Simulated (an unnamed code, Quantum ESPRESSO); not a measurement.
## Lattice dynamics of SiC (Moissanite 3C) in two programs

Aim: the phonon dispersion of SiC (Moissanite 3C), checked by a second program.

Program: Quantum ESPRESSO 7.5. Level of theory: DFT LDA, scalar-relativistic, plane waves, PseudoDojo norm-conserving pseudopotentials. Results are calculated unless marked as measured.

Experimental background.

For SiC, 3C polytype (zincblende) (single crystals from silicon oxide and carbon black reaction at 2800 K, annealed in air), “On melting of silicon carbide under pressure” (2012, arxiv:1210.3244) quotes earlier work: lattice constant a (a of cubic 3C-SiC starting crystals) 4.357 Å [Starting-material characterisation; no method, uncertainty or temperature given].

For SiC, cubic 3C zincblende (literature value), “Insight into the structural, elastic and electronic properties of a new orthorhombic 6O-SiC polytype” (2020, pmc:7200658) quotes earlier work: band gap (indirect gap) 2.4 eV [literature value; measurement temperature and method not stated].

“Infrared properties of SiC particles” (1999, arxiv:astro-ph/9903031) quotes from earlier work for SiC, 3C (beta, cubic zinc blende) (literature average; scatter up to 0.2): ε∞ (high-frequency dielectric constant) 6.49 [average of published experimental values; polytype label garbled in the row, 3C inferred …].

For SiC, zincblende 3C (polycrystalline, some 6H present) (un-implanted polycrystalline wafer, mainly 3C with some 6H), “The effects of helium, strontium, and silver triple ions implanted into SiC” (2023, pmc:10585298) gives, by Raman spectroscopy, 532 nm: Raman mode (TO, upper component of the split transverse peak) about 794.3 cm⁻¹ [polycrystalline mixed 3C/6H wafer; TO peak is split, unlike ideal 3C].

“Optical properties of silicon carbide for astrophysical applications I. New laboratory infrared reflectance spectra and optical constants” (2008, arxiv:0803.1210) reports for SiC, 3C (zinc blende), by FTIR reflectance, classical dispersion analysis (high-purity CVD 3C-SiC wafer, 292 K): infrared mode (TO at Gamma) about 797.5 cm⁻¹ [TO position from reflectance band and dispersion fit; imperfect surface polish].

Most raw output is cut from this account.

### Step 1. The starting structure

It takes space group F-43m (No. 216, cubic). Conventional cell: a = 4.358 Å, b = 4.358 Å, c = 4.358 Å, α = 90.00°, β = 90.00°, γ = 90.00°. Nearest to Si lie 4 C at 1.89 Å. Nearest to C lie 4 Si at 1.89 Å. Farther neighbours are not listed.

### Step 2. A first look

A cheap run with smearing and empty bands tells whether the crystal has a gap, which decides between fixed occupations and smearing later on.

File probe.in:

```
 &control
    calculation='scf',
    prefix='x',
    outdir='./tmp',
    pseudo_dir='./pseudo',
    tprnfor=.true.,
    tstress=.true.,
    verbosity='high',
 /
 &system
    ibrav=2,
    celldm(1)=8.23542645,
    nat=2,
    ntyp=2,
    ecutwfc=82.0,
    occupations='smearing',
    smearing='gaussian',
    degauss=0.01,
 /
 &electrons
    conv_thr=1.0d-07,
    mixing_beta=0.7,
    electron_maxstep=100,
 /
ATOMIC_SPECIES
 Si     28.0850  Si.upf
 C      12.0110  C.upf
ATOMIC_POSITIONS crystal
 Si     0.000000000   0.000000000   0.000000000
 C      0.250000000   0.250000000   0.250000000
K_POINTS automatic
 8 8 8 0 0 0
```

Launch:

```console
$ OMP_NUM_THREADS=1 mpirun -n 8 pw.x -nk 8 -in probe.in > probe.out
```

Numbers from this step:

- volume per atom: 10.35 Å³
- pressure: -4.951 GPa
- gap on the k-mesh: 1.328 eV

A gap of 1.3 eV opens on this mesh, so the crystal is taken as an insulator; the start stands at -5.0 GPa.

### Step 3. Relaxing the cell and atoms

Frequencies change by per cents with a per cent of volume, so the structure is first brought to rest at this level of theory.

File relax.in:

```
 &control
    calculation='vc-relax',
    prefix='x',
    outdir='./tmp',
    pseudo_dir='./pseudo',
    tprnfor=.true.,
    tstress=.true.,
    forc_conv_thr=2.0d-05,
    etot_conv_thr=1.0d-07,
    nstep=40,
 /
 &system
    ibrav=2,
    celldm(1)=8.23542645,
    nat=2,
    ntyp=2,
    ecutwfc=82.0,
    occupations='fixed',
    nbnd=6,
 /
 &electrons
    conv_thr=1.0d-11,
    mixing_beta=0.7,
    electron_maxstep=100,
 /
 &ions
 /
 &cell
    press_conv_thr=0.2,
 /
ATOMIC_SPECIES
 Si     28.0850  Si.upf
 C      12.0110  C.upf
ATOMIC_POSITIONS crystal
 Si     0.000000000   0.000000000   0.000000000
 C      0.250000000   0.250000000   0.250000000
K_POINTS automatic
 12 12 12 0 0 0
```

Launch:

```console
$ OMP_NUM_THREADS=1 mpirun -n 8 pw.x -nk 8 -in relax.in > relax.out
```

The steps of the relaxation:

| step | energy less that of the first step (eV) | largest force (eV/Å) | pressure (GPa) | volume (Å³) |
| --- | --- | --- | --- | --- |
| 1 | 0.0000 | 0.0000 | -4.96 | 20.69 |
| 2 | -0.0072 | 0.0000 | 0.65 | 20.17 |
| 3 | -0.0073 | 0.0000 | -0.02 | 20.23 |
| 4 | -0.0073 | 0.0000 | 0.00 | 20.23 |
| 5 | -0.0071 | 0.0000 | -0.02 | 20.23 |

| conventional cell, symmetrised | before | after | change |
| --- | --- | --- | --- |
| a (Å) | 4.358 | 4.325 | -0.8 % |
| b (Å) | 4.358 | 4.325 | -0.8 % |
| c (Å) | 4.358 | 4.325 | -0.8 % |
| volume (Å³/atom) | 10.35 | 10.11 | -2.2 % |

The relaxed structure:

```cif
data_structure
_symmetry_space_group_name_H-M 'P 1'
_symmetry_Int_Tables_number 1
_cell_length_a 3.0584
_cell_length_b 3.0584
_cell_length_c 3.0584
_cell_angle_alpha 60.000
_cell_angle_beta 60.000
_cell_angle_gamma 60.000
_cell_volume 20.23
loop_
_atom_site_label
_atom_site_type_symbol
_atom_site_fract_x
_atom_site_fract_y
_atom_site_fract_z
_atom_site_occupancy
Si1 Si 0.00000 0.00000 0.00000 1
C2 C 0.25000 0.25000 0.25000 1
```

The last row of the table of steps is pw.x's closing run on a basis chosen anew for the final cell, so its energy can jump.

Read from the output:

* volume per atom: 10.11 Å³
* pressure: -0.016 GPa
* gap on the k-mesh: 1.311 eV

The volume changes by -2.2 % from the cell with which this run began.

### Step 4. Ground state

Perturbation theory inherits every error of the wavefunctions, so the threshold is set near the limit of the arithmetic. With a gap, occupations are fixed, which also allows the response to an electric field.

File scf.in:

```
 &control
    calculation='scf',
    prefix='x',
    outdir='./tmp',
    pseudo_dir='./pseudo',
    tprnfor=.true.,
    tstress=.true.,
 /
 &system
    ibrav=2,
    celldm(1)=8.17352185,
    nat=2,
    ntyp=2,
    ecutwfc=82.0,
    occupations='fixed',
    nbnd=6,
 /
 &electrons
    conv_thr=1.0d-12,
    mixing_beta=0.7,
    electron_maxstep=100,
 /
ATOMIC_SPECIES
 Si     28.0850  Si.upf
 C      12.0110  C.upf
ATOMIC_POSITIONS crystal
 Si     0.000000000   0.000000000   0.000000000
 C      0.250000000   0.250000000   0.250000000
K_POINTS automatic
 12 12 12 0 0 0
```

Launch:

```console
$ OMP_NUM_THREADS=1 mpirun -n 8 pw.x -nk 8 -in scf.in > scf.out
```

The cell stands at -0.016 GPa, close enough for phonons.

### Step 5. Linear response on the mesh

Linear response treats each wavevector in the unit cell, with no supercell; the 4×4×4 mesh fixes the range of the force constants to be had.

File ph.in:

```
phonons
 &inputph
    prefix='x',
    outdir='./tmp',
    fildyn='x.dyn',
    tr2_ph=1.0d-18,
    epsil=.true.,
    ldisp=.true.,
    nq1=4,
    nq2=4,
    nq3=4,
 /
```

Launch:

```console
$ OMP_NUM_THREADS=1 mpirun -n 8 ph.x -nk 8 -in ph.in > ph.out
```

Read from the output:

```yaml
miss_of_the_charge_sum_rule: 0.001460 e
largest_acoustic_frequency_at_the_zone_centre_before_the_sum_rule: 0.59 cm⁻¹
highest_optical_zone_centre_mode_no_lo_to_term: 798.3 cm⁻¹
lowest_optical_zone_centre_mode: 798.3 cm⁻¹
mean_high_frequency_dielectric_constant: 6.878
largest_born_charge_in_size_third_of_the_trace: 2.724 e
lowest_mode_on_the_q_mesh_acoustic_ones_at_the_zone_centre_apart: 196.9 cm⁻¹
```

Frequencies (cm⁻¹) at each irreducible wavevector; negative means imaginary. Frequencies by wavevector:

| q (fractions) | star | mode 1 | mode 2 | mode 3 | mode 4 | mode 5 | mode 6 |
| --- | --- | --- | --- | --- | --- | --- | --- |
| 0 0 0 | 1 | 0.59 | 0.59 | 0.59 | 798.3 | 798.3 | 798.3 |
| 0 0 0.25 | 8 | 196.9 | 196.9 | 406.6 | 784.8 | 784.8 | 926.6 |
| 0 0 -0.5 | 4 | 260.5 | 260.5 | 615.8 | 773.1 | 773.1 | 842 |
| 0 0.25 0.25 | 6 | 276.5 | 276.5 | 402.1 | 783.6 | 783.6 | 929.7 |
| 0 0.25 -0.5 | 24 | 328.7 | 405.7 | 544.4 | 769.7 | 777.6 | 864.5 |
| 0 0.25 -0.25 | 12 | 288.8 | 399.5 | 489.3 | 766.1 | 788.9 | 882.3 |
| 0 -0.5 -0.5 | 3 | 366.4 | 366.4 | 634.8 | 769.1 | 769.1 | 830.8 |
| 0.25 -0.5 -0.25 | 6 | 402.9 | 464.1 | 538 | 744.4 | 780.6 | 861.4 |

Born charge (rows field, columns displacement), before the sum rule (e), principal values of the symmetric part by kind of site:

| atom | atoms with these values | low | middle | high | mean |
| --- | --- | --- | --- | --- | --- |
| Si1 | 1 | 2.72 | 2.72 | 2.72 | 2.72 |
| C2 | 1 | -2.72 | -2.72 | -2.72 | -2.72 |

In full for C2:

```
-2.72  0.00  0.00
 0.00 -2.72  0.00
 0.00  0.00 -2.72
```

High-frequency dielectric tensor:

```
6.88 0.00 0.00
0.00 6.88 0.00
0.00 0.00 6.88
```

The acoustic modes at Γ come out as far as 0.6 cm⁻¹ from zero, where they should vanish, a small numerical error; the Born charges miss their sum rule by 0.0015 e, which is good.

### Step 6. Fourier transform to real space

The dynamical matrices of the mesh are Fourier-transformed to force constants in real space, after the long-range dipole part is taken out.

File q2r.in:

```
 &input
    fildyn='x.dyn',
    zasr='simple',
    flfrc='x.fc',
 /
```

Launch:

```console
$ q2r.x < q2r.in > q2r.out
```

### Step 7. Interpolated phonon bands

From the force constants any wavevector is cheap; points of the mesh come back as solved, but for the sum rule and, in polar crystals, the LO-TO term at Γ; the rest is interpolation.

File matdyn.in:

```
 &input
    asr='simple',
    flfrc='x.fc',
    flfrq='x.freq',
    flvec='x.modes',
    q_in_band_form=.true.,
    q_in_cryst_coord=.true.,
 /
8
  0.0000000   0.0000000   0.0000000  12  ! GAMMA
  0.0000000   0.5000000   0.5000000  12  ! X
 -0.0000000   0.6250000   0.3750000   1  ! U
 -0.3750000   0.3750000  -0.0000000  12  ! K
  0.0000000   0.0000000   0.0000000  12  ! GAMMA
 -0.0000000   0.5000000  -0.0000000  12  ! L
 -0.2500000   0.5000000   0.2500000  12  ! W
  0.0000000   0.5000000   0.5000000   1  ! X
```

Launch:

```console
$ matdyn.x -in matdyn.in > matdyn.out
```

Read from the output:

```yaml
lowest_frequency_on_the_path: 0 cm⁻¹
```

Matdyn.x, sum rule simple. Phonon branches along the path, in cm⁻¹:

| point | branch 1 | branch 2 | branch 3 | branch 4 | branch 5 | branch 6 |
| --- | --- | --- | --- | --- | --- | --- |
| Γ | 0 | 0 | 0 | 798 | 798 | 974 |
| halfway | 276 | 276 | 402 | 784 | 784 | 930 |
| X | 366 | 366 | 635 | 769 | 769 | 831 |
| halfway | 364 | 396 | 615 | 764 | 768 | 842 |
| U | 353 | 447 | 569 | 760 | 764 | 863 |
| jump to K | 353 | 447 | 569 | 760 | 764 | 863 |
| halfway | 230 | 323 | 420 | 777 | 796 | 906 |
| Γ | 0 | 0 | 0 | 798 | 798 | 974 |
| halfway | 197 | 197 | 407 | 785 | 785 | 927 |
| L | 260 | 260 | 616 | 773 | 773 | 842 |
| halfway | 328 | 391 | 562 | 767 | 773 | 862 |
| W | 403 | 464 | 538 | 744 | 781 | 861 |
| halfway | 384 | 405 | 598 | 755 | 775 | 848 |
| X | 366 | 366 | 635 | 769 | 769 | 831 |

All branches are real along the path.

### Step 8. Sums over the zone

Sums over the zone need many more wavevectors than were solved, so the interpolation is sampled on a dense mesh.

File matdyn.in:

```
 &input
    asr='simple',
    flfrc='x.fc',
    dos=.true.,
    fldos='x.dos',
    nk1=18,
    nk2=18,
    nk3=18,
    deltaE=1.0,
 /
```

Launch:

```console
$ matdyn.x -in matdyn.in > matdyn.out
```

This step gave:

```yaml
share_of_modes_beyond_3i_cm_minus1_on_the_dense_interpolated_mesh: 0
zero_point_energy_per_atom: 111.4 meV
heat_capacity_at_300_k: 13.40 J/(mol atoms K)
vibrational_entropy_at_300_k: 8.396 J/(mol atoms K)
```

The phonon density of states has structure finer than the step of the table below, so its rows give means over 25 cm⁻¹, whole bins alone (the curve runs from 0 to 972 cm⁻¹). Peaks (cm⁻¹: height): total 366.0: 0.0146, 774.0: 0.105, 864.0: 0.0380; C 774.0: 0.0865, 864.0: 0.0347; Si 366.0: 0.0122, 540.0: 0.0121, 774.0: 0.0187, 864.0: 0.0033.

Tetrahedra. Phonon density of states against wavenumber; means over each step; values in 1/cm⁻¹/cell:

| wavenumber (cm⁻¹) | total | C | Si |
| --- | --- | --- | --- |
| 25 | 1.1e-5 | 1.8e-6 | 8.4e-6 |
| 50 | 6.7e-5 | 2.0e-5 | 4.8e-5 |
| 75 | 2.0e-4 | 5.8e-5 | 1.4e-4 |
| 100 | 4.2e-4 | 1.2e-4 | 2.9e-4 |
| 125 | 6.6e-4 | 1.9e-4 | 4.7e-4 |
| 150 | 0.00104 | 2.9e-4 | 7.5e-4 |
| 175 | 0.00151 | 4.2e-4 | 0.00109 |
| 200 | 0.00219 | 5.9e-4 | 0.00160 |
| 225 | 0.00322 | 8.4e-4 | 0.00238 |
| 250 | 0.00522 | 0.00131 | 0.00391 |
| 275 | 0.00831 | 0.00199 | 0.00632 |
| 300 | 0.00937 | 0.00210 | 0.00727 |
| 325 | 0.0106 | 0.00217 | 0.00840 |
| 350 | 0.0126 | 0.00230 | 0.0103 |
| 375 | 0.0117 | 0.00190 | 0.00980 |
| 400 | 0.00772 | 0.00119 | 0.00654 |
| 425 | 0.00716 | 0.00103 | 0.00613 |
| 450 | 0.00618 | 8.6e-4 | 0.00532 |
| 475 | 0.00250 | 4.9e-4 | 0.00201 |
| 500 | 0.00353 | 5.9e-4 | 0.00294 |
| 525 | 0.00664 | 7.1e-4 | 0.00593 |
| 550 | 0.0111 | 6.7e-4 | 0.0105 |
| 575 | 0.00524 | 2.7e-4 | 0.00497 |
| 600 | 0.00237 | 8.3e-5 | 0.00229 |
| 625 | 4.3e-4 | 1.0e-5 | 4.2e-4 |
| 650 | 0 | 0 | 0 |
| 675 | 0 | 0 | 0 |
| 700 | 0 | 0 | 0 |
| 725 | 0 | 0 | 0 |
| 750 | 0.00699 | 0.00638 | 6.2e-4 |
| 775 | 0.0612 | 0.0499 | 0.0113 |
| 800 | 0.0119 | 0.00898 | 0.00292 |
| 825 | 1.3e-4 | 1.3e-4 | 2.8e-6 |
| 850 | 0.00966 | 0.00896 | 7.0e-4 |
| 875 | 0.0187 | 0.0166 | 0.00204 |
| 900 | 0.00559 | 0.00450 | 0.00109 |
| 925 | 0.00348 | 0.00263 | 8.5e-4 |
| 950 | 0.00206 | 0.00149 | 5.7e-4 |

Harmonic thermodynamic functions per atom, summed over the density of states scaled to three modes an atom; melting is ignored. Thermodynamic functions:

| T (K) | F_vib (meV/atom) | S (J/mol-atom/K) | C_V (J/mol-atom/K) |
| --- | --- | --- | --- |
| 0 | 111.4 | 0 | 0 |
| 50 | 111.4 | 0.066 | 0.242 |
| 100 | 111.2 | 0.723 | 2.182 |
| 200 | 108.9 | 4.043 | 8.162 |
| 300 | 102.5 | 8.396 | 13.4 |
| 400 | 91.52 | 12.78 | 16.97 |
| 500 | 76.14 | 16.83 | 19.26 |
| 600 | 56.77 | 20.48 | 20.74 |
| 700 | 33.82 | 23.76 | 21.73 |
| 800 | 7.64 | 26.71 | 22.42 |
| 900 | -21.44 | 29.38 | 22.91 |
| 1000 | -53.17 | 31.81 | 23.27 |

At 300 K the heat capacity has reached 54 % of the Dulong-Petit value.

### Step 9. Modes with the sum rule

A rigid shift of the crystal must cost nothing, but grids and finite bases break this; the acoustic sum rule is imposed before the matrix is diagonalised again. With Born charges the intensities follow, and the static dielectric tensor.

File dynmat.in:

```
 &input
    fildyn='x.dyn1',
    asr='simple',
    fileig='dynmat.eig',
    lperm=.true.,
 /
```

Launch:

```console
$ dynmat.x -in dynmat.in > dynmat.out
```

Read from the output:

| Property | Result |
| --- | --- |
| mean static dielectric constant | 10.24 |

Unit eigenvectors of the mass-weighted matrix after the sum rule; no LO-TO term. Modes at Γ, with each element's share of the kinetic energy:

| mode | frequency (cm⁻¹) | symmetry | Si % | C % |
| --- | --- | --- | --- | --- |
| 1 | 0.0 | acoustic | 70 | 30 |
| 2 | 0.0 | acoustic | 70 | 30 |
| 3 | 0.0 | acoustic | 70 | 30 |
| 4 | 798.3 | T2 | 30 | 70 |
| 5 | 798.3 | T2 | 30 | 70 |
| 6 | 798.3 | T2 | 30 | 70 |

Displacements in mode 4 (798.3 cm⁻¹), the largest set to 1:
```
Si1 -0.43  0.06 -0.10
C2   1.00 -0.14  0.22
```

Degenerate modes summed, no LO-TO term. Lines of the infrared spectrum (strongest = 100):

| position (cm⁻¹) | lines merged | label | IR intensity, relative |
| --- | --- | --- | --- |
| 798 | 3 | T2 | 100 |

Static dielectric tensor (ions relaxed, fixed cell):

```
10.24  0.00  0.00
 0.00 10.24  0.00
 0.00  0.00 10.24
```

The rule moves no optical mode by more than 0.1 cm⁻¹.

### Step 10. Sum rules set otherwise: a sum rule for molecules or wires on a crystal

This rule also removes rotations, which suits wires and not a crystal; it is tried to see the harm.

File dynmat.in:

```
 &input
    fildyn='x.dyn1',
    asr='one-dim',
    fileig='dynmat.eig',
    lperm=.true.,
 /
```

Launch:

```console
$ dynmat.x -in dynmat.in > dynmat.out
```

The run ended normally, but on settings that are not sound.

The fault: a sum rule for molecules or wires on a crystal; 1 optical mode is projected out to zero frequency, as if it were a rotation, and the static dielectric tensor is spoilt.

For a crystal the rule has to be 'simple' or 'crystal'.

Zone-centre frequencies as printed; negative means imaginary. Modes:

| mode | frequency (cm⁻¹) |
| --- | --- |
| 1 | 0 |
| 2 | 0 |
| 3 | 0 |
| 4 | 0 |
| 5 | 798.3 |
| 6 | 798.3 |

### Step 11. Sum rules set otherwise (asr no)

Without the rule the raw error of the acoustic modes shows.

File dynmat.in:

```
 &input
    fildyn='x.dyn1',
    asr='no',
    fileig='dynmat.eig',
    lperm=.true.,
 /
```

Launch:

```console
$ dynmat.x -in dynmat.in > dynmat.out
```

Zone-centre frequencies as printed; negative means imaginary. Modes:

| mode | frequency (cm⁻¹) |
| --- | --- |
| 1 | 0.59 |
| 2 | 0.59 |
| 3 | 0.59 |
| 4 | 798.3 |
| 5 | 798.3 |
| 6 | 798.3 |

Against the first rule no mode moves by more than 0.6 cm⁻¹.

### Step 12. The LO-TO splitting (1 0 0)

A longitudinal polar mode sets up a macroscopic field that stiffens it; the term hangs on the direction from which q goes to zero.

File dynmat.in:

```
 &input
    fildyn='x.dyn1',
    asr='simple',
    fileig='dynmat.eig',
    q(1)=1.0,
    q(2)=0.0,
    q(3)=0.0,
 /
```

Launch:

```console
$ dynmat.x -in dynmat.in > dynmat.out
```

This step gave:

```yaml
highest_mode_moved_by_the_lo_to_term: 974.1 cm⁻¹
```

Zone-centre frequencies as printed; negative means imaginary. Modes:

| mode | frequency (cm⁻¹) |
| --- | --- |
| 1 | 0 |
| 2 | 0 |
| 3 | 0 |
| 4 | 798.3 |
| 5 | 798.3 |
| 6 | 974.1 |

The field moves one mode, from 798 to 974 cm⁻¹; the others stay.

### Step 13. The dispersion under another sum rule (asr all)

The sum rule corrects the force constants themselves, so it can shift branches at any wavevector, low ones most.

File matdyn.in:

```
 &input
    asr='all',
    flfrc='x.fc',
    flfrq='x.freq',
    flvec='x.modes',
    q_in_band_form=.true.,
    q_in_cryst_coord=.true.,
 /
8
  0.0000000   0.0000000   0.0000000   8  ! GAMMA
  0.0000000   0.5000000   0.5000000   8  ! X
 -0.0000000   0.6250000   0.3750000   1  ! U
 -0.3750000   0.3750000  -0.0000000   8  ! K
  0.0000000   0.0000000   0.0000000   8  ! GAMMA
 -0.0000000   0.5000000  -0.0000000   8  ! L
 -0.2500000   0.5000000   0.2500000   8  ! W
  0.0000000   0.5000000   0.5000000   1  ! X
```

Launch:

```console
$ matdyn.x -in matdyn.in > matdyn.out
```

At the labelled points the branches move by no more than 0.1 cm⁻¹. The log warns that this rule wants the long-range part of the force constants stored apart (write_lr, read_lr) in a polar crystal, which was not done.

### Step 14. The same in the unnamed code

A second program on the same cell, potentials, cutoff and meshes tests the implementation of the phonon response, not its convergence. Its field response is summed in its own way. Its k mesh is centred on Γ.

This step: DFT LDA, scalar-relativistic, plane waves, PseudoDojo norm-conserving pseudopotentials (unnamed code).

File input.yaml:

```yaml
crystal:
  lattice:
    - [-2.1626207487, 0.0, 2.1626207487]
    - [0.0, 2.1626207487, 2.1626207487]
    - [-2.1626207487, 2.1626207487, 0.0]
  atoms:
    - { symbol: Si, position: [0.0, 0.0, 0.0] }
    - { symbol: C, position: [0.25, 0.25, 0.25] }
kpoints:
  mp_grid: { grid: [12, 12, 12] }
hamiltonian:
  xc: lda
  pseudopotentials: { kind: nc, accuracy: standard }
scf:
  occupations: { method: fixed }
output:
  eigenvalues: true
basis:
  ecutwfc: 1115.667
phonons:
  method: dfpt
  dielectric: true
  rigid_motions: translations
  qmesh: [4, 4, 4]
  temperatures: { t_max: 1000, t_step: 50 }
  qpath:
    path:
      - [[0.0, 0.0, 0.0], [0.0, 0.5, 0.5], [0.0, 0.625, 0.375]]
      - [[-0.375, 0.375, 0.0], [0.0, 0.0, 0.0], [0.0, 0.5, 0.0], [-0.25, 0.5, 0.25], [0.0, 0.5, 0.5]]
    npoints: 12
```

Launch:

```console
$ dft run input.yaml --threads 8 --pin off --max-ram 16384MiB --backend cpu --events-out ev --progress --plain --runs-dir out
```

The job ended after 90 s (8 threads; peak memory 2.5 GiB).

This step gave:

```
gap on the k-mesh                                : 1.310 eV
sum-rule residual before enforcement             : 9.79e-5 eV/Å²
miss of the charge sum rule                      : 3.22e-5 e
estimated error of the dielectric tensor         : 0.01828
estimated error of the Born charges              : 0.008521 e
mean frequency                                   : 599 cm⁻¹
Debye temperature (second moment)                : 1192 K
logarithmic mean frequency                       : 545.9 cm⁻¹
mean high-frequency dielectric constant          : 6.869
largest Born charge in size (third of the trace) : 2.723 e
mean static dielectric constant                  : 10.23
highest mode moved by the LO-TO term             : 974.3 cm⁻¹
vibrational entropy at 300 K                     : 8.417 J/(mol atoms K)
```

Transverse modes. Lines of the infrared spectrum (strongest = 100):

| position (cm⁻¹) | label | IR intensity ((D/Å)²/amu), degenerate modes summed, relative |
| --- | --- | --- |
| 798 | T2 | 100 |

(Part 1 of 2 ends here.)

[Host names and launcher messages were left out of these logs when they were recorded.]

[Logs are printed without paths, hosts, clocks, repeated set-up lines and the standing remarks that a program may print on its own settings, such as how far it seeks lower states.]

[Hosts, paths, dates, database ids (printed as entryN), source tags and the programs' standing remarks are cut or masked in the printed files.]
